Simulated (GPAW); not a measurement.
# Monolayer T-PtSe2, strain -4 %: surface electronic structure, part 3 of 3

Aim: the bands that angle-resolved photoemission would see on monolayer T-PtSe2, strain -4 %, and the vacuum level. Spin–orbit coupling is left out of the bands unless a step names it.

GPAW 26.7.0; DFT, PBEsol, PAW datasets of GPAW, plane waves, scalar-relativistic.

So far, gap on the k-mesh (eV): step 2 (relaxing the atoms) 1.44.

### 3. Layer-resolved bands, DOS and potential (continued)

From the valence-band maximum. The planar mean, electrostatic potential by z:

z (Å), planar mean, electrostatic potential (eV) and a bar from the least value:
```
      0.0        5.4 ##############################
      0.5        5.4 ##############################
      1.0        5.4 ##############################
      1.5        5.4 ##############################
      2.0        5.4 ##############################
      2.5        5.4 ##############################
      3.0        5.4 ##############################
      3.5        5.4 ##############################
      4.0        5.4 ##############################
      4.5        5.4 ##############################
      5.0        5.4 ##############################
      5.5        5.2 ##############################
      6.0        4.6 #############################
      6.5        2.1 #########################
      7.0       -7.4 ############
      7.5      -16.3 
      8.0       -7.4 ############
      8.5      -12.9 #####
      9.0      -13.4 ####
      9.5       -7.2 #############
     10.0      -15.9 #
     10.5       -8.4 ###########
     11.0        1.8 #########################
     11.5        4.6 #############################
     12.0        5.2 ##############################
     12.5        5.4 ##############################
     13.0        5.4 ##############################
     13.5        5.4 ##############################
     14.0        5.4 ##############################
     14.5        5.4 ##############################
     15.0        5.4 ##############################
     15.5        5.4 ##############################
     16.0        5.4 ##############################
     16.5        5.4 ##############################
     17.0        5.4 ##############################
```

The DOS has structure finer than the step of the table below, so its rows give means over 0.5 eV, whole bins alone (the curve runs from -15.8 to 6.68 eV). Peaks (eV: height): -12.72: 8.99, -5.32: 6.38, -4.12: 4.85, -2.62: 6.14, -1.42: 4.47, -0.92: 4.62, 2.18: 4.87.

The DOS by E, zero at the valence-band maximum; means over each step:

E (eV), DOS (states/eV/cell) and a bar:
```
    -15.5       0.00 
    -15.0       0.00 
    -14.5       0.44 ###
    -14.0       0.67 ####
    -13.5       0.98 ######
    -13.0       3.69 ######################
    -12.5       2.22 #############
    -12.0       0.00 
    -11.5       0.00 
    -11.0       0.00 
    -10.5       0.00 
    -10.0       0.00 
     -9.5       0.00 
     -9.0       0.00 
     -8.5       0.00 
     -8.0       0.00 
     -7.5       0.00 
     -7.0       0.09 #
     -6.5       0.94 ######
     -6.0       1.62 ##########
     -5.5       5.00 ##############################
     -5.0       3.46 #####################
     -4.5       2.78 #################
     -4.0       3.34 ####################
     -3.5       2.12 #############
     -3.0       1.34 ########
     -2.5       4.57 ###########################
     -2.0       1.74 ##########
     -1.5       2.66 ################
     -1.0       2.89 #################
     -0.5       2.54 ###############
      0.0       0.90 #####
      0.5       0.00 
      1.0       0.53 ###
      1.5       2.35 ##############
      2.0       2.71 ################
      2.5       2.20 #############
      3.0       0.20 #
      3.5       0.00 
      4.0       0.00 
      4.5       0.63 ####
      5.0       1.13 #######
      5.5       2.25 ##############
      6.0       2.52 ###############
```

Electrostatic potential energy averaged over the atom's compensation charge by atom:

| atom | electrostatic potential energy averaged over the atom's compensation charge (eV) |
| --- | --- |
| Se1 | -183 |
| Pt2 | -94 |
| Se3 | -183 |

States with weight above 0.08 nearest the zero at K of the zone, within the window kept, -6.8 to 5.2 eV (levels that the program groups as degenerate share a row):

| E (eV) | weight, total | weight, top | weight, middle |
| --- | --- | --- | --- |
| -5.76 | 1.00 | 0.04 | 0.24 |
| -5.51 | 2.00 | 0.07 | 0.64 |
| -3.92 | 2.00 | 0.29 | 0.92 |
| -2.88 | 1.00 | 0.09 | 0.07 |
| -2.82 | 1.00 | 0.00 | 0.68 |
| -1.19 | 2.00 | 0.25 | 0.83 |
| 1.55 | 2.00 | 0.32 | 0.47 |

States with weight above 0.08 nearest the zero at Γ of the zone, within the window kept, -6.8 to 5.2 eV (levels that the program groups as degenerate share a row):

| E (eV) | weight, total | weight, top | weight, middle |
| --- | --- | --- | --- |
| -5.86 | 1.00 | 0.15 | 0.45 |
| -5.46 | 2.00 | 0.03 | 1.10 |
| -3.31 | 2.00 | 0.01 | 1.24 |
| -1.75 | 1.00 | 0.16 | 0.15 |
| -1.17 | 1.00 | 0.24 | 0.23 |
| -0.01 | 2.00 | 0.14 | 0.20 |
| 2.95 | 2.00 | 0.22 | 0.21 |
| 4.43 | 1.00 | 0.29 | 0.09 |
| 5.09 | 1.00 | 0.25 | 0.14 |

States with weight above 0.08 nearest the zero at M of the zone, within the window kept, -6.8 to 5.2 eV (levels that the program groups as degenerate share a row):

| E (eV) | weight, total | weight, top | weight, middle |
| --- | --- | --- | --- |
| -4.61 | 1.00 | 0.11 | 0.39 |
| -4.41 | 1.00 | 0.10 | 0.18 |
| -2.78 | 1.00 | 0.12 | 0.31 |
| -2.56 | 1.00 | 0.00 | 0.84 |
| -2.12 | 1.00 | 0.03 | 0.72 |
| -1.96 | 1.00 | 0.20 | 0.25 |
| -1.87 | 1.00 | 0.06 | 0.19 |
| 2.38 | 1.00 | 0.18 | 0.25 |
| 2.60 | 1.00 | 0.12 | 0.10 |
| 4.46 | 1.00 | 0.18 | 0.29 |

The largest force component on a free atom is 0.017 eV/Å, so the atoms are at rest for these settings too.

### 4. Outcome

| Property | Result |
| --- | --- |
| ionisation potential | 5.41 eV |
| electron affinity (Kohn–Sham) | 4.28 eV |

**Reading.** The valence top of monolayer T-PtSe2, strain -4 % lies 5.41 eV below the vacuum and the lowest empty level 4.28 eV. The gap on the path is indirect, from a point between Γ and M to a point between K and Γ. The strain counts from the parent's lattice, not from this functional's own. Spin–orbit coupling is left out, which matters for the heavy atoms here. The affinity uses the Kohn–Sham gap, which is too small, so the true affinity is lower and the true ionisation potential usually higher.

Measured cost of the runs behind these results (GPAW, PBEsol, PtSe2, 3 atoms, cutoff 420 eV), all on 2 MPI ranks of Intel Xeon at 2.80GHz (Skylake/Cascade Lake), shared host:

| run | k-mesh | wall time |
| --- | --- | --- |
| relaxation | 6×6×1 | 53 s |
| SCF and bands | 12×12×1 | 84 s |

[Logs are printed without paths, hosts, clocks, repeated set-up lines and the standing remarks that a program may print on its own settings, such as how far it seeks lower states.]

[Hosts, paths, dates, database ids (printed as entryN), source tags and the programs' standing remarks are cut or masked in the printed files.]

[Maps of the electrostatic potential energy from the unnamed code leave out the sawtooth potential of an applied field or a dipole correction, so their vacuum need not be flat; work functions include it.]
